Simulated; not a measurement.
# V_Cl (+1) in a 32-atom cell of KCl (Fm-3m)

One charge state (+1) of a vacancy in KCl (Fm-3m), run in a cell of 32 host atoms with 1 Cl taken out.

Main program and level: unnamed code; plane-wave PAW DFT, PBE; relaxation and single points of a defect supercell at fixed charge in a uniform background.

### 1. The structure

The cell holds 31 atoms: 16 K and 15 Cl. Its edges and angles: a = 11.047 Å, b = 11.047 Å, c = 11.047 Å, α = 109.5°, β = 109.5°, γ = 109.5°. It derives from KCl (space group Fm-3m). Nearest the centre at fractional (0.500, 0.500, 0.500): K12 at 3.19 Å, K10 at 3.19 Å, K7 at 3.19 Å, K15 at 3.19 Å, K16 at 3.19 Å, K6 at 3.19 Å, Cl27 at 4.51 Å, Cl24 at 4.51 Å. The cell carries charge +1.

Known beforehand: the electronic dielectric constant, 2.28, and the static one, 5.56, computed on the host (DFPT, PBE).

The cell's shortest repeat is 11.0 Å.

### 2. Geometry, PBE

Random displacements of about 0.05 Å break the site symmetry at the start, so that the relaxation can reach a distorted minimum if there is one. Forces are taken at one point at (¼, ¼, ¼). The cell holds 1 electron fewer than the neutral one, with a uniform background that keeps it neutral on the whole.

The input, qp1.relax/input.yaml:

```yaml
crystal:
  lattice:
    - [-6.37791323, 6.37791323, 6.37791323]
    - [6.37791323, -6.37791323, 6.37791323]
    - [6.37791323, 6.37791323, -6.37791323]
  atoms:
    - { symbol: K, position: [0.0, 0.0, 0.0] }
    - { symbol: K, position: [0.0, 0.25, 0.75] }
    - { symbol: K, position: [0.0, 0.5, 0.5] }
    - { symbol: K, position: [0.0, 0.75, 0.25] }
    - { symbol: K, position: [0.25, 0.0, 0.75] }
    - { symbol: K, position: [0.25, 0.25, 0.5] }
    - { symbol: K, position: [0.25, 0.5, 0.25] }
    - { symbol: K, position: [0.25, 0.75, 0.0] }
    - { symbol: K, position: [0.5, 0.0, 0.5] }
    - { symbol: K, position: [0.5, 0.25, 0.25] }
    - { symbol: K, position: [0.5, 0.5, 0.0] }
    - { symbol: K, position: [0.5, 0.75, 0.75] }
    - { symbol: K, position: [0.75, 0.0, 0.25] }
    - { symbol: K, position: [0.75, 0.25, 0.0] }
    - { symbol: K, position: [0.75, 0.5, 0.75] }
    - { symbol: K, position: [0.75, 0.75, 0.5] }
    - { symbol: Cl, position: [0.0, 0.0, 0.5] }
    - { symbol: Cl, position: [0.0, 0.25, 0.25] }
    - { symbol: Cl, position: [0.0, 0.5, 0.0] }
    - { symbol: Cl, position: [0.0, 0.75, 0.75] }
    - { symbol: Cl, position: [0.25, 0.0, 0.25] }
    - { symbol: Cl, position: [0.25, 0.25, 0.0] }
    - { symbol: Cl, position: [0.25, 0.5, 0.75] }
    - { symbol: Cl, position: [0.25, 0.75, 0.5] }
    - { symbol: Cl, position: [0.5, 0.0, 0.0] }
    - { symbol: Cl, position: [0.5, 0.25, 0.75] }
    - { symbol: Cl, position: [0.5, 0.5, 0.5] }
    - { symbol: Cl, position: [0.5, 0.75, 0.25] }
    - { symbol: Cl, position: [0.75, 0.0, 0.75] }
    - { symbol: Cl, position: [0.75, 0.25, 0.5] }
    - { symbol: Cl, position: [0.75, 0.5, 0.25] }
    - { symbol: Cl, position: [0.75, 0.75, 0.0] }
  supercell: [1, 1, 1]
  defects: [{ vacancy: 26 }]
total_charge: 1
basis:
  ecutwfc: 420
  xc_grid: 2
hamiltonian:
  xc: pbe
  pseudopotentials: { kind: paw, paw: { folder: soft_1 } }
kpoints:
  mp_grid: { grid: [1, 1, 1], shift: [0.25, 0.25, 0.25] }
scf:
  occupations: { method: fixed }
  max_iter: 80
output:
  forces: true
  charged_corrections: { epsilon: 2.28, static_epsilon: 5.56 }
relax:
  f_tol: 0.01
  max_steps: 80
  random_displacement: { amplitude: 0.05, seed: 3654 }
checkpoint:
  write: "../qp1.relax.run"
  compress: false
  write_wavefunctions: true
  write_every: 100000
```

Command:

```
$ dft run input.yaml --threads 4 --pin off --max-ram 15073MiB --backend cpu --events-out ev --progress --plain --runs-dir out
```

Numbers of over 12 decimals in the logs are rounded to 6 here.

The program printed:

```text
[... repeated set-up lines and file paths are left out, and long positions are rounded to six places ...]
Engine: dft, aarch64-unknown-linux-gnu
Pseudopotentials: kind: paw
Pseudopotential: K, paw, valence charge 9, recommended cutoff 420 eV (normal), soft_1/K.paw
Pseudopotential: Cl, paw, valence charge 7, recommended cutoff 420 eV (normal), soft_1/Cl.paw
Functional definition: PBE
  parameter kappa = 0.804
  parameter beta = 0.066725
  exchange = pbe_x(kappa = kappa, mu = beta*pi^2/3)
  correlation = pbe_c(beta = beta)
Crystal: 31 atoms, lattice volume = 1037.757 Å³
Basis set: ecut = 420 eV, 20377 PW (Γ), exchange–correlation on 150×150×150 points (8 copies of the dense FFT grid, shifted against one another)
Bands: 155, of which v1, the nominal top of the filled ones, is band 124 counted from 1 (123 counted from 0)
Symmetry: 1 space group operations
k-points: 1
Non-local potential: K, projectors of the file, l = 0: 3, l = 1: 2, l = 2: 2
Non-local potential: Cl, projectors of the file, l = 0: 2, l = 1: 2, l = 2: 1
PAW form: soft (Blöchl's): semilocal exchange-correlation on the pseudo side does not see the compensation charge
PAW one-centre angular grid: K, 110 points (default); XC on 64 Gauss nodes
PAW one-centre angular grid: Cl, 110 points (default); XC on 64 Gauss nodes
Initial density: superposition of atomic densities (chi_scale 0.1, normalization cell, long waves kept (reshape's long-wave potential 0.21 eV rms))
Initial wavefunctions: pseudopotential atomic-orbital guess
Functional: x = pbe(κ = 0.804, μ = 0.219515), c = pbe(β = 0.066725)
SCF iter   1: F=—  HF=-40874.186530 eV  |F-HF|=—  |Δ(HF+E_count)|=         —  Δρ=4.58e-2  dr2=3.43e1  ethr=3.10e-3  ⟨swp⟩=5.0  Hψ=451  notcnv=0  defer=27
preconditioner: auto → Resta (q_TF=auto, 2.149 Å⁻¹)  ε∞=2.4  [insulator: Δε(μ)=2.598 eV  Ē_g=14.234 eV  n_scr=176 (ndim 8)  ℏωp=16.9 eV  f_vac=0.000  ε∞_Penn≈2.4]
SCF iter   2: F=—  HF=-40861.293653 eV  |F-HF|=—  |Δ(HF+E_count)|=    1.29e1  Δρ=1.34e-2  dr2=3.93e0  ethr=3.10e-3  ⟨swp⟩=3.0  Hψ=298  notcnv=0  defer=27
SCF iter   3: F=—  HF=-40859.944508 eV  |F-HF|=—  |Δ(HF+E_count)|=    1.35e0  Δρ=5.60e-3  dr2=5.11e-1  ethr=1.59e-3  ⟨swp⟩=2.0  Hψ=256  notcnv=0  defer=27
SCF iter   4: F=—  HF=-40860.037482 eV  |F-HF|=—  |Δ(HF+E_count)|=   9.30e-2  Δρ=1.39e-3  dr2=4.03e-2  ethr=2.06e-4  ⟨swp⟩=4.0  Hψ=257  notcnv=0  defer=29
SCF iter   5: F=—  HF=-40860.067961 eV  |F-HF|=—  |Δ(HF+E_count)|=   3.05e-2  Δρ=3.34e-4  dr2=2.34e-3  ethr=1.63e-5  ⟨swp⟩=4.0  Hψ=233  notcnv=0  defer=29
SCF iter   6: F=—  HF=-40860.074042 eV  |F-HF|=—  |Δ(HF+E_count)|=   6.08e-3  Δρ=6.74e-5  dr2=6.57e-5  ethr=9.42e-7  ⟨swp⟩=4.0  Hψ=257  notcnv=0  defer=29
SCF iter   7: F=—  HF=-40860.074082 eV  |F-HF|=—  |Δ(HF+E_count)|=   3.99e-5  Δρ=2.48e-5  dr2=9.80e-6  ethr=2.65e-8  ⟨swp⟩=2.0  Hψ=238  notcnv=0  defer=29
SCF iter   8: F=-40860.074083 eV  HF=-40860.074083 eV  |F-HF|=5.43e-8  |Δ(HF+E_count)|=   7.26e-7  Δρ=6.30e-6  dr2=7.58e-7  ethr=1.01e-9  ⟨swp⟩=4.0  Hψ=453  notcnv=0
SCF 1 converged in 8 iterations: F = -40860.074083 eV  dr2 = 7.58e-7
  greatest PAW one-centre occupation: 0.987 electrons in one spin orbital (limit 2), on the K atom at site 1 (counted from 0), in its partial waves of l = 0
relax step   1: F+E_penalty+E_count = -40860.07408275 eV  Δ(F+E_penalty+E_count) = +0.000e0 eV  max|allowed force component| = 5.702e-1 eV/Å  Δτ_max = 0.0000 Å  (8 SCF iters, dr2 threshold 2.50e-6 eV, accepted)
[... the SCF cycles and remarks between the steps are left out from here to the last step ...]
relax step   2: F+E_penalty+E_count = -40860.56540073 eV  Δ(F+E_penalty+E_count) = -4.913e-1 eV  max|allowed force component| = 1.232e-1 eV/Å  Δτ_max = 0.1913 Å  (5 SCF iters, dr2 threshold 2.03e-5 eV, accepted)
relax step   3: F+E_penalty+E_count = -40860.60138581 eV  Δ(F+E_penalty+E_count) = -3.599e-2 eV  max|allowed force component| = 9.689e-3 eV/Å  Δτ_max = 0.0555 Å  (6 SCF iters, dr2 threshold 9.49e-7 eV, accepted)
iter 1 solved again at ethr=1.76e-10 eV; its pass at ethr=3.10e-3 eV (dr2=4.37e-7 eV) is discarded
SCF iter   1: F=—  HF=-40860.601390 eV  |F-HF|=—  |Δ(HF+E_count)|=         —  Δρ=5.45e-6  dr2=4.37e-7  ethr=1.76e-10  ⟨swp⟩=1.0  Hψ=379  notcnv=0  defer=27
SCF iter   2: F=-40860.601386 eV  HF=-40860.601386 eV  |F-HF|=9.52e-9  |Δ(HF+E_count)|=   4.03e-6  Δρ=1.74e-6  dr2=3.62e-8  ethr=4.03e-11  ⟨swp⟩=3.0  Hψ=549  notcnv=0
SCF 4 converged in 2 iterations: F = -40860.601386 eV  dr2 = 3.62e-8
relax step   4: F+E_penalty+E_count = -40860.60138599 eV  Δ(F+E_penalty+E_count) = -1.840e-7 eV  max|allowed force component| = 9.654e-3 eV/Å  Δτ_max = 0.0000 Å  (2 SCF iters, accepted)
NSCF: frozen V_eff on 1 k-points
the band table was solved once a step of the walk had ended and its energy, with any forces and stress, was formed, with the checks that follow a solve (882 applications of the Hamiltonian). They found nothing against the state; [...]
SCF converged after 2 iterations
Free energy (F): -40860.601386 eV
Harris-Foulkes:  -40860.601386 eV  (|F-HF|=9.52e-9)
Internal energy: -40860.601386 eV  (E = F + TS)
E sigma→0 (E₀):  -40860.601386 eV
Fermi energy:    0.373168 eV
--- Per-component energies (eV) ---
  E_band       = -2185.866277
  E_kinetic    = 6370.374127
  E_local      = -13915.015656  (includes V_loc(G=0)·N_el)
  E_nonlocal   = 669.774468
  E_hartree    = 4802.050176
  E_xc         = -3785.734044
  E_vxc        = -4401.949498  (∫ρ·V_xc dr)
  E_paw        = -22400.503310  (= ΣΔE_a)
  E_vpaw       = -513.153572  (= ΣTr[D̂ρ^β])
  E_aug_tail   = 0.001549  (compensation charges beyond the density's cutoff)
  E_ewald      = -12601.548696
  E_smearing   = -0.000000  (= −TS)
  E_closure    = 0.000000  (closes the sum)
  E_deformation_potential = 9.314514  (in the stress; not in F)
  Σ components = -40860.601386   (vs F -40860.601386, Δ=0.00e0)
--- Forces (eV/Å), atoms counted from 1 ---
  atom   1  K     -0.00089310     0.00251250     0.00023861
  atom   2  K      0.00062512     0.00151022    -0.00164883
  atom   3  K      0.00155168    -0.00112050     0.00011111
  atom   4  K      0.00163642    -0.00244805    -0.00203332
  atom   5  K      0.00035151     0.00239410    -0.00143855
  atom   6  K     -0.00037727     0.00192321     0.00709287
  atom   7  K      0.00225630     0.00583880    -0.00094355
  atom   8  K      0.00062435     0.00254747    -0.00133745
  atom   9  K      0.00221614     0.00027857    -0.00024175
  atom  10  K      0.00965240     0.00196349     0.00005310
  atom  11  K     -0.00212225    -0.00136597    -0.00077960
  atom  12  K     -0.00544274     0.00092364    -0.00082745
  atom  13  K     -0.00108130     0.00008775    -0.00089228
  atom  14  K     -0.00091144     0.00097801    -0.00215303
  atom  15  K      0.00139841    -0.00578145    -0.00109532
  atom  16  K      0.00252102    -0.00070695    -0.00950892
  atom  17  Cl     0.00017149    -0.00165254     0.00126477
  atom  18  Cl    -0.00216954     0.00036568     0.00223062
  atom  19  Cl     0.00147528    -0.00063309     0.00230025
  atom  20  Cl    -0.00251990    -0.00116963    -0.00040148
  atom  21  Cl    -0.00080346     0.00162689     0.00113738
  atom  22  Cl    -0.00080482    -0.00087150     0.00199214
  atom  23  Cl    -0.00033799     0.00025423     0.00364598
  atom  24  Cl    -0.00240041     0.00106802     0.00090436
  atom  25  Cl     0.00046505    -0.00257998     0.00034020
  atom  26  Cl     0.00117819     0.00099715     0.00051431
  atom  27  Cl    -0.00194755    -0.00141836     0.00018821
  atom  28  Cl    -0.00158478     0.00087497     0.00055532
  atom  29  Cl    -0.00075764    -0.00286164     0.00016263
  atom  30  Cl     0.00054164    -0.00180512     0.00033623
  atom  31  Cl    -0.00255305    -0.00175718     0.00026349
  max |Σ_I F_I| component: 4.22e-5 eV/Å
--- Charged-cell corrections in eV (Makov–Payne, q = +1.000 e, ε = 5.560) ---
  F (periodic)     = -40860.601386  (uncorrected; the corrections below are reported, never added to it)
  E_corr1          = +0.369444  (monopole, q²α_M/2εL)
  F Makov-Payne    = -40860.231942  (F + E_corr1; no measured alignment; for a localised charge, not one spread in a band: unchecked)
  no potential alignment in this run, which stands beside a crystal: run the host's input off dft write-host-input, and read the two finished runs by dft place-levels (neither reads a slab, a wire or a sheet, whose cell leaves a vacuum)
--- Band table (eV) ---
  k-point 0: bands = ["-26.9460", "-26.9452", "-26.9448", "-26.9434", [... 147 left out ...] "8.6310", "8.6925", "8.6931", "8.6937"]
--- Relaxed structure (4 steps of the walk, 4 accepted, 0 SCFs on fresh bases) ---
  F+E_penalty+E_count = -40860.60138599 eV   max|allowed force component| = 9.654e-3 eV/Å
  atoms:
    - { symbol: K, position: [-0.000513, 0.000575, 0.000230] }
    - { symbol: K, position: [-0.000218, 0.250369, 0.750144] }
    - { symbol: K, position: [-0.000142, 0.500460, 0.500419] }
    - { symbol: K, position: [0.000155, 0.750420, 0.250314] }
    - { symbol: K, position: [0.249923, 0.000627, 0.750229] }
    - { symbol: K, position: [0.234604, 0.235455, 0.500103] }
    - { symbol: K, position: [0.234871, 0.500378, 0.235241] }
    - { symbol: K, position: [0.249712, 0.750474, 8.126349577153302e-5] }
    - { symbol: K, position: [0.499711, 0.000388, 0.500127] }
    - { symbol: K, position: [0.499726, 0.235118, 0.234968] }
    - { symbol: K, position: [0.499956, 0.500647, 0.000578] }
    - { symbol: K, position: [0.499791, 0.765264, 0.765150] }
    - { symbol: K, position: [0.749901, 0.000582, 0.250447] }
    - { symbol: K, position: [0.749751, 0.250567, 0.000128] }
    - { symbol: K, position: [0.764898, 0.500565, 0.765302] }
    - { symbol: K, position: [0.765079, 0.765458, 0.500219] }
    - { symbol: Cl, position: [-4.1955338324212166e-5, 0.000389, 0.500302] }
    - { symbol: Cl, position: [0.007192, 0.254367, 0.254171] }
    - { symbol: Cl, position: [-0.000211, 0.500227, 0.000157] }
    - { symbol: Cl, position: [-0.007659, 0.746939, 0.746746] }
    - { symbol: Cl, position: [0.253398, 0.008037, 0.253916] }
    - { symbol: Cl, position: [0.253593, 0.254195, 0.008007] }
    - { symbol: Cl, position: [0.253447, 0.500282, 0.746563] }
    - { symbol: Cl, position: [0.253540, 0.746660, 0.500359] }
    - { symbol: Cl, position: [0.499962, 0.000281, 0.000221] }
    - { symbol: Cl, position: [0.499696, 0.254343, 0.746299] }
    - { symbol: Cl, position: [0.499880, 0.746755, 0.254313] }
    - { symbol: Cl, position: [0.745804, -0.007224, 0.746331] }
    - { symbol: Cl, position: [0.746091, 0.254298, 0.500456] }
    - { symbol: Cl, position: [0.746109, 0.500331, 0.254146] }
    - { symbol: Cl, position: [0.746121, 0.746769, -0.006983] }
```

The job ended after 22 s (4 threads of Arm Neoverse V1, shared host; peak memory 1.2 GiB; 85 s of CPU time).

The steps of the relaxation:

```csv
step,energy less that of the first step (eV),largest force component (eV/Å)
1,0.0000,0.5702
2,-0.4913,0.1232
3,-0.5273,0.0097
4,-0.5273,0.0097
```

The atoms that moved most (Å, from the sites as typed, ahead of the random displacement, the mean shift of all atoms taken out):

```csv
atom,dx,dy,dz,length
K10,-0.195,0.000,-0.001,0.195
K16,-0.002,0.001,0.193,0.193
K6,0.000,-0.002,-0.192,0.192
K15,0.000,0.191,0.001,0.191
K7,-0.001,-0.191,0.000,0.191
K12,0.189,0.000,0.000,0.189
Cl26,0.000,-0.051,0.049,0.071
Cl27,0.002,0.050,-0.049,0.070
```

Final coordinates:

```xyz
31
Lattice="-6.3779 6.3779 6.3779 6.3779 -6.3779 6.3779 6.3779 6.3779 -6.3779" Properties=species:S:1:pos:R:3 pbc="T T T"
K     0.0084   -0.0055   -0.0011
K     6.3826    3.1861   -3.1889
K     6.3844   -0.0012   -0.0006
K     6.3816   -3.1886    3.1906
K     3.1949    6.3749   -3.1869
K     3.1950    3.1842   -0.1916
K     3.1937   -0.1930    3.1890
K     3.1943   -3.1933    6.3786
K     0.0051    6.3744   -0.0002
K    -0.1890    3.1862    3.1882
K     0.0081   -0.0007    6.3781
K     6.5732    3.1869    3.1884
K    -3.1818    6.3764    3.1892
K    -3.1829    3.1846    6.3791
K     3.1951    6.5669    3.1900
K     3.1928    3.1879    6.5713
Cl    3.1936    3.1881   -3.1887
Cl    3.1975    0.0446    0.0471
Cl    3.1927   -3.1907    3.1881
Cl    9.5754   -0.0501   -0.0476
Cl    0.0546    3.1843    0.0480
Cl    0.0549    0.0472    3.1876
Cl    6.3358    3.1872    0.0457
Cl    6.3363    0.0462    3.1879
Cl   -3.1855    3.1883    3.1891
Cl    3.1950    6.3247    0.0494
Cl    3.1965    0.0474    6.3289
Cl   -0.0427    9.5628   -0.0494
Cl    0.0552    6.3285    3.1885
Cl    0.0534    3.1885    6.3288
Cl   -0.0404   -0.0487    9.5661
```

The largest force component ends at 0.0097 eV/Å, within the tolerance of 0.01 eV/Å. The energy fell by 0.53 eV, counted from the randomly displaced start.

Neighbours of the ideal centre at the end:

```csv
atom,distance (Å)
K15,3.378
K10,3.378
K6,3.381
K7,3.382
K16,3.382
K12,3.384
Cl29,4.436
Cl26,4.437
Cl30,4.437
Cl21,4.437
Cl22,4.438
Cl20,4.441
Cl27,4.442
Cl28,4.445
Cl18,4.445
Cl31,4.447
```

(Part 1 of 2 ends here.)

[Logs are printed without paths, hosts, clocks, repeated set-up lines and the standing remarks that a program may print on its own settings, such as how far it seeks lower states.]

[Hosts, paths, dates, database ids (printed as entryN), source tags and the programs' standing remarks are cut or masked in the printed files.]

[A defect's name tells the site on which it was built; relaxed atoms can leave that site.]

[For some hosts the program warned that the k-mesh of the response run may be too coarse for force constants and the static dielectric constant; such warnings are not shown here.]
